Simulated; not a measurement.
## BaTiO3: what the settings do to the optical spectrum

Aim: to see which settings the spectrum of BaTiO3 depends on, and what each costs.

Method: DFT, PBE, plane-wave PAW, default files, scalar-relativistic, independent-particle optical response without local fields.

In doubt: masses and optical values from hybrid runs of this build are listed as unsure, which bears on optical spectra.

### Step 1. Starting point

Symmetry: P4/mmm, No. 123, tetragonal system. Conventional cell: a = 4.000 Å, b = 4.000 Å, c = 4.018 Å, α = 90.00°, β = 90.00°, γ = 90.00°. Nearest to Ba lie 12 O at 2.83 Å. Nearest to Ti lie 6 O at 2.00 to 2.01 Å. O has 2 Ti at 2.00 Å and 4 Ba at 2.83 Å nearest. Nearest to O lie 2 Ti at 2.01 Å and 4 Ba at 2.83 Å. Farther neighbours and most contacts between anions are not listed.

### Step 2. Spectrum

With the density converged, the vertical transitions are summed over the zone.

Contents of input.yaml:

```yaml
crystal:
  lattice:
    - [3.9998, 0.0, 0.0]
    - [0.0, 3.9998, 0.0]
    - [0.0, 0.0, 4.018]
  atoms:
    - { symbol: Ba, position: [0.0, 0.0, 0.0] }
    - { symbol: Ti, position: [0.5, 0.5, 0.5] }
    - { symbol: O, position: [0.0, 0.5, 0.5] }
    - { symbol: O, position: [0.5, 0.0, 0.5] }
    - { symbol: O, position: [0.5, 0.5, 0.0] }
kpoints:
  mp_grid: { grid: [6, 6, 6] }
scf:
  occupations: { method: fixed }
hamiltonian:
  xc: pbe
  pseudopotentials: { kind: paw }
output:
  optics:
    e_range: [0, 20]
    de: 0.05
    sigma: 0.1
    nscf_kmesh: { grid: [6, 6, 6] }
    bands: { spectra_wanted_up_to: 20 }
```

Launch:

```bash
$ dft run input.yaml --threads 4 --pin off --max-ram 8192MiB --backend cpu --events-out ev --progress --plain --runs-dir out
```

Numbers of over 12 decimals in the logs are rounded to 6 here.

The log of the run:

```text
[...]
Crystal: 5 atoms, lattice volume = 64.282 Å³
Basis set: ecut = 420 eV, 1237 PW (Γ)
Bands: 25, of which v1, the nominal top of the filled ones, is band 20 counted from 1 (19 counted from 0)
[...]
Space group: P4/mmm (ITA 123), of the structure as read, at distance tolerance 4.0e-5 Å
k-points: 40 of 216
[...]
preconditioner: auto → Resta (q_TF=auto, 2.521 Å⁻¹)  ε∞=5.9  [insulator: Δε(μ)=1.781 eV  Ē_g=11.813 eV  n_scr=18 (ndim 8)  ℏωp=26.2 eV  f_vac=0.000  ε∞_Penn≈5.9]
[...]
SCF 1 converged in 10 iterations: F = -10159.562691 eV  dr2 = 6.88e-13
[...]
SCF converged after 10 iterations
Free energy (F): -10159.562691 eV
[...]
Fermi energy:    10.275771 eV
[...]
(head of the table of spectra)
# eps_inf(xx yy zz) = 6.842436 6.842436 6.822069
# eps_inf_bands = all
# eps_inf_summed_bands(xx yy zz) = 6.762870 6.762870 6.742336
# eps_inf_completed(xx yy zz) = 6.842436 6.842436 6.822069
# k_sum = mesh_cells
# eps2_relative_error = 0.0012
# eps_inf_relative_error = 0.0039
# f_sum_n_eff(xx yy zz) = 26.487080 26.487080 26.471899 of n_electrons = 40.000000
# f_sum_n_eff_momentum_only(xx yy zz) = 23.097239 23.097239 23.096006
# n_bands = 56
# n_bands_set_by = photon_energy
# valid_up_to_ev = 26.957801
# evaluated_top_ev = 87.950000
# all_electron_strengths = true
# band_completion = completed
# lanczos_steps = 7
# wanted_up_to_ev = 20.000000
# change_inside_cells = 0.0012 (estimated)
```

Wall time 18 s (4 threads of Intel Xeon Platinum 8488C (Sapphire Rapids), shared host); peak memory 1.3 GiB.

This step gave:

* electronic dielectric constant ε∞, mean over x, y and z (by symmetry where fewer were run): 6.836
* absorption onset, first axis (α over 10⁴ cm⁻¹, or the direct gap if that lies higher): 1.935 eV
* main peak of Im epsilon, first axis: 4.060 eV
* centre of weight of the strongest loss peak in the window: 13.36 eV
* photocurrent from vertical transitions in a film 500 nm thick on a perfect mirror (two passes), AM1.5G, no front reflection, all carriers collected: 15.87 mA/cm²
* least direct gap on the mesh: 1.908 eV
* bands summed: 56
* spectra valid up to: 26.96 eV
* program's estimate of the k-sum error in Im epsilon: 0.12 %
* electrons in the f-sum: 26.49

The Im ε by photon energy; read off at these points:

```
photon energy (eV)  E ∥ x or y  E ∥ z
              1.50           0      0
              2.00       0.570  0.599
              2.50        2.54   2.52
              3.00        4.10   4.16
              3.50        6.44   6.39
              4.00        9.69   9.38
              4.25        9.85   9.81
              4.50        5.59   5.51
              5.00        3.55   3.59
              5.50        2.76   2.80
              6.00        2.54   2.50
              6.50        4.11   3.98
              7.00        4.64   4.63
              7.50        3.64   3.54
              8.00        3.85   3.78
              8.50        5.11   4.96
              8.80        5.45   5.33
              9.00        4.80   4.81
              9.50        4.08   4.12
             10.00        4.72   4.68
             10.50        4.46   4.43
             11.00        3.58   3.58
             11.50        2.74   2.77
             12.00        2.68   2.66
             12.50        1.34   1.36
             13.00        1.16   1.18
             13.50       0.991   1.02
             14.00       0.760  0.786
             14.50       0.398  0.402
             15.00       0.471  0.408
             15.50        1.29   1.21
             16.00        1.16   1.15
             16.50        1.32   1.29
             17.00        2.09   2.12
             17.50        2.70   2.77
             18.00        4.10   4.25
             18.50        4.65   4.66
             19.00        5.05   5.02
             19.50        3.06   3.01
             20.00        2.21   2.24
```

The most distinct maxima of the Im ε (E ∥ x or y) lie at 4.05, 8.80 and 19.05 eV, the highest at 4.05 eV. 

### Step 3. Base functional on a coarse mesh, 5×5×5

To tell the functional's effect from that of the sum over k, the base functional is repeated as a sum at the points of a coarse mesh.

input.yaml, the sections that differ from step 2:

```yaml
kpoints:
  mp_grid: { grid: [4, 4, 4] }
scf:
  occupations: { method: fixed }
  n_extra_bands: 18
output:
  optics:
    e_range: [0, 12]
    de: 0.05
    sigma: 0.2
    nscf_kmesh: { grid: [5, 5, 5] }
    kdotp_interpolation: "off"
    bands: scf
# crystal, hamiltonian: as in step 2
```

The log of the run:

```text
[...]
Crystal: 5 atoms, lattice volume = 64.282 Å³
Basis set: ecut = 420 eV, 1237 PW (Γ)
Bands: 38, of which v1, the nominal top of the filled ones, is band 20 counted from 1 (19 counted from 0)
[...]
k-points: 18 of 64
[...]
SCF 1 converged in 10 iterations: F = -10159.546696 eV  dr2 = 8.82e-13
[...]
SCF converged after 10 iterations
Free energy (F): -10159.546696 eV
[...]
Fermi energy:    10.279976 eV
[...]
(head of the table of spectra)
# eps_inf(xx yy zz) = 6.639046 6.639046 6.613843
# eps_inf_bands = summed_by_request
# eps_inf_summed_bands(xx yy zz) = 6.639046 6.639046 6.613843
# k_sum = mesh_points (output.optics.kdotp_interpolation: off)
# eps_inf_relative_error = 0.0700
# f_sum_n_eff(xx yy zz) = 18.399896 18.399896 18.390816 of n_electrons = 40.000000
# f_sum_n_eff_momentum_only(xx yy zz) = 16.322240 16.322240 16.330098
# n_bands = 38
# valid_up_to_ev = 11.132708
# evaluated_top_ev = 70.800000
# all_electron_strengths = true
```

Run time: 2 s. Hardware: 4 threads; peak memory 0.47 GiB; 5.9 s of CPU time.

Numbers from this step:

- electronic dielectric constant ε∞, mean over x, y and z (by symmetry where fewer were run): 6.631
- centre of weight of the strongest loss peak in the window: 5.775 eV
- least direct gap on the mesh: 1.891 eV
- bands summed: 38
- spectra valid up to: 11.13 eV
- electrons in the f-sum: 18.40

The sum runs over mesh points 0.31 Å⁻¹ apart with no interpolation, so peaks are partly noise of the mesh, and static values can be far off.

The runs together, line E ∥ x or y. Table of Im ε, E ∥ x or y by photon energy; read off at these points:

```
photon energy (eV)  base run  base functional on a coarse mesh, 5×5×5
              1.00         0                                        0
              1.50         0                                   0.0174
              2.00     0.570                                     1.83
              2.50      2.54                                     3.21
              3.00      4.10                                     2.21
              3.50      6.44                                     8.51
              4.00      9.69                                     8.98
              4.20      9.69                                     10.6
              4.50      5.59                                     6.23
              5.00      3.55                                     4.45
              5.50      2.76                                     5.34
              6.00      2.54                                     1.16
              6.50      4.11                                     3.51
              7.00      4.64                                     2.48
              7.50      3.64                                     4.62
              8.00      3.85                                     2.13
              8.50      5.11                                     7.29
              8.80      5.45                                     6.15
              9.00      4.80                                     4.57
              9.50      4.08                                     4.69
             10.00      4.72                                     5.03
             10.50      4.46                                     3.27
             11.00      3.58                                     4.31
             11.50      2.74                                        -
             12.00      2.68                                        -
             12.50      1.34                                        -
             13.00      1.16                                        -
             13.50     0.991                                        -
             14.00     0.760                                        -
             14.50     0.398                                        -
             15.00     0.471                                        -
             15.50      1.29                                        -
             16.00      1.16                                        -
             16.50      1.32                                        -
             17.00      2.09                                        -
             17.50      2.70                                        -
             18.00      4.10                                        -
             18.50      4.65                                        -
             19.00      5.05                                        -
             19.50      3.06                                        -
             20.00      2.21                                        -
```

ε∞ goes from 6.84 to 6.63 and the least direct gap goes from 1.91 to 1.89 eV, in 11 % of the base run's time. The lines are 0.2 eV wide here and 0.1 eV there, which moves peaks by itself. This run lacks the estimate for the higher bands; the summed bands alone gave 6.76 in the other.

### Step 4. Hybrid HSE06

A hybrid functional mixes in exact exchange, which opens the gap towards quasiparticle values at a higher cost.

This step: DFT, HSE06, plane-wave PAW, default files, scalar-relativistic, independent-particle optical response without local fields.

Edit input.yaml of step 3 so:

```diff
@@ -17,3 +17,3 @@
 hamiltonian:
-  xc: pbe
+  xc: hse06
   pseudopotentials: { kind: paw }
@@ -25,3 +25,2 @@
     nscf_kmesh: { grid: [5, 5, 5] }
-    kdotp_interpolation: "off"
     bands: scf
```

The log of the run:

```text
[...]
Crystal: 5 atoms, lattice volume = 64.282 Å³
Basis set: ecut = 420 eV, 1237 PW (Γ)
Bands: 38, of which v1, the nominal top of the filled ones, is band 20 counted from 1 (19 counted from 0)
[...]
k-points: 18 of 64
[...]
SCF 4 converged in 6 iterations: F = -10163.423334 eV  dr2 = 1.27e-13
[...]
Free energy (F): -10163.423334 eV
[...]
Fermi energy:    9.255932 eV
[...]
(head of the table of spectra)
# eps_inf(xx yy zz) = 4.678729 4.678729 4.665348
# eps_inf_bands = summed_by_request
# eps_inf_summed_bands(xx yy zz) = 4.678729 4.678729 4.665348
# k_sum = mesh_points (a hybrid's exchange is known at the k-points alone)
# f_sum_n_eff(xx yy zz) = 20.879668 20.879668 20.871715 of n_electrons = 40.000000
# f_sum_n_eff_momentum_only(xx yy zz) = 14.587588 14.587588 14.598010
# n_bands = 38
# valid_up_to_ev = 11.923808
# evaluated_top_ev = 77.500000
# all_electron_strengths = true
```

The job ended after 4.9 min (4 threads; peak memory 1.7 GiB).

Numbers from this step:

| Quantity | Value |
| --- | --- |
| electronic dielectric constant ε∞, mean over x, y and z (by symmetry where fewer were run) | 4.674 |
| centre of weight of the strongest loss peak in the window | 7.263 eV |
| least direct gap on the mesh | 3.272 eV |
| spectra valid up to | 11.92 eV |
| electrons in the f-sum | 20.88 |

The sum runs over mesh points 0.31 Å⁻¹ apart with no interpolation, so peaks are partly noise of the mesh and static values carry its error.

The Im ε, E ∥ x or y has structure finer than the step of the table below, so its rows give means over 0.25 eV, whole bins alone (the curve runs from 0 to 11.1 eV). Peaks (eV: height): yardstick 4.200: 10.6, 5.050: 4.59, 5.500: 5.34, 6.300: 5.64, 7.300: 5.67, 8.550: 7.37, 10.000: 5.03; hybrid HSE06 5.150: 7.81, 5.850: 8.64, 6.500: 4.25, 7.000: 4.85, 7.900: 4.83, 8.950: 5.15, 10.350: 7.20.

The runs together, line E ∥ x or y. The Im ε, E ∥ x or y by photon energy; means over each step:

```
photon energy (eV)  yardstick  hybrid HSE06
              1.25     2.0e-4             0
              1.50     0.0386             0
              1.75      0.587             0
              2.00       1.87             0
              2.25       2.70             0
              2.50       2.99             0
              2.75       2.05       0.00195
              3.00       2.30         0.101
              3.25       4.30         0.565
              3.50       8.30          1.26
              3.75       9.54          1.30
              4.00       9.19          1.77
              4.25       10.1          1.26
              4.50       6.34          1.67
              4.75       3.35          2.98
              5.00       4.19          5.90
              5.25       3.58          7.49
              5.50       4.82          6.70
              5.75       2.27          7.86
              6.00       1.45          6.88
              6.25       4.77          3.45
              6.50       3.66          3.94
              6.75       2.06          3.15
              7.00       2.70          4.35
              7.25       5.23          1.55
              7.50       4.61         0.736
              7.75       2.55          2.92
              8.00       2.30          4.09
              8.25       4.80          2.08
              8.50       7.08          1.73
              8.75       6.49          3.49
              9.00       4.62          4.89
              9.25       3.98          3.33
              9.50       4.51          1.63
              9.75       3.83          1.97
             10.00       4.81          4.48
             10.25       4.40          6.63
             10.50       3.32          6.39
             10.75       3.09          4.06
```

Against “base functional on a coarse mesh, 5×5×5”: ε∞ goes from 6.63 to 4.67, the least direct gap goes from 1.89 to 3.27 eV and the centre of weight of the strongest loss peak goes from 5.77 to 7.26 eV, at 143 times that run's time.

### Step 5. Functional LDA

Another local or semilocal functional on the same cell shows how much of the result is the choice of functional.

This step: DFT, LDA, plane-wave PAW, default files, scalar-relativistic, independent-particle optical response without local fields.

Edit input.yaml of step 4 so:

```diff
@@ -12,8 +12,7 @@
 kpoints:
-  mp_grid: { grid: [4, 4, 4] }
+  mp_grid: { grid: [6, 6, 6] }
 scf:
   occupations: { method: fixed }
-  n_extra_bands: 18
 hamiltonian:
-  xc: hse06
+  xc: lda
   pseudopotentials: { kind: paw }
@@ -21,6 +20,6 @@
   optics:
-    e_range: [0, 12]
+    e_range: [0, 20]
     de: 0.05
-    sigma: 0.2
-    nscf_kmesh: { grid: [5, 5, 5] }
-    bands: scf
+    sigma: 0.1
+    nscf_kmesh: { grid: [6, 6, 6] }
+    bands: { spectra_wanted_up_to: 20 }
```

The log of the run:

```text
[...]
Crystal: 5 atoms, lattice volume = 64.282 Å³
Basis set: ecut = 420 eV, 1237 PW (Γ)
Bands: 25, of which v1, the nominal top of the filled ones, is band 20 counted from 1 (19 counted from 0)
[...]
k-points: 40 of 216
[...]
SCF 1 converged in 12 iterations: F = -9904.391274 eV  dr2 = 5.38e-13
[...]
SCF converged after 12 iterations
Free energy (F): -9904.391274 eV
[...]
Fermi energy:    9.894261 eV
[...]
(head of the table of spectra)
# eps_inf(xx yy zz) = 7.047119 7.047119 7.025298
# eps_inf_bands = all
# eps_inf_summed_bands(xx yy zz) = 6.967942 6.967942 6.945958
# eps_inf_completed(xx yy zz) = 7.047119 7.047119 7.025298
# k_sum = mesh_cells
# eps2_relative_error = 0.0012
# eps_inf_relative_error = 0.0039
# f_sum_n_eff(xx yy zz) = 26.516255 26.516255 26.500993 of n_electrons = 40.000000
# f_sum_n_eff_momentum_only(xx yy zz) = 23.234783 23.234783 23.233502
# n_bands = 56
# n_bands_set_by = photon_energy
# valid_up_to_ev = 26.737442
# evaluated_top_ev = 87.100000
# all_electron_strengths = true
# band_completion = completed
# lanczos_steps = 7
# wanted_up_to_ev = 20.000000
# change_inside_cells = 0.0011 (estimated)
```

Elapsed: 18 s, on 4 threads; peak memory 1.3 GiB.

Numbers from this step:

| Item | Value |
| --- | --- |
| electronic dielectric constant ε∞, mean over x, y and z (by symmetry where fewer were run) | 7.040 |
| absorption onset, first axis (α over 10⁴ cm⁻¹, or the direct gap if that lies higher) | 1.848 eV |
| main peak of Im epsilon, first axis | 4.013 eV |
| centre of weight of the strongest loss peak in the window | 13.37 eV |
| photocurrent from vertical transitions in a film 500 nm thick on a perfect mirror (two passes), AM1.5G, no front reflection, all carriers collected | 18.10 mA/cm² |
| least direct gap on the mesh | 1.820 eV |
| bands summed | 56 |
| spectra valid up to | 26.74 eV |
| electrons in the f-sum | 26.52 |

The runs together, line E ∥ x or y. The Im ε, E ∥ x or y by photon energy; read off at these points:

```
photon energy (eV)  base run  functional LDA
              1.50         0               0
              2.00     0.570           0.947
              2.50      2.54            3.21
              3.00      4.10            4.56
              3.50      6.44            6.67
              4.00      9.69            9.86
              4.50      5.59            5.14
              5.00      3.55            3.54
              5.50      2.76            2.75
              6.00      2.54            2.60
              6.50      4.11            4.13
              7.00      4.64            4.80
              7.50      3.64            4.08
              8.00      3.85            4.17
              8.50      5.11            5.13
              8.80      5.45            5.66
              9.00      4.80            4.76
              9.50      4.08            4.13
             10.00      4.72            4.83
             10.50      4.46            4.47
             11.00      3.58            3.60
             11.50      2.74            2.95
             12.00      2.68            2.69
             12.50      1.34            1.38
             13.00      1.16            1.19
             13.50     0.991            1.04
             14.00     0.760           0.827
             14.50     0.398           0.391
             15.00     0.471           0.907
             15.50      1.29            1.53
             16.00      1.16            1.23
             16.50      1.32            1.48
             17.00      2.09            2.18
             17.50      2.70            3.06
             18.00      4.10            4.22
             18.50      4.65            4.14
             19.00      5.05            4.94
             19.50      3.06            2.62
             20.00      2.21            1.81
```

ε∞ goes from 6.84 to 7.04, the least direct gap goes from 1.91 to 1.82 eV, the onset goes from 1.93 to 1.85 eV and the main peak goes from 4.06 to 4.01 eV, at about the same cost.

(Continued in part 2 of 2.)

[Logs are printed without paths, hosts, clocks, repeated set-up lines and the standing remarks that a program may print on its own settings, such as how far it seeks lower states.]

[Hosts, paths, dates, database ids (printed as entryN), source tags and the programs' standing remarks are cut or masked in the printed files.]
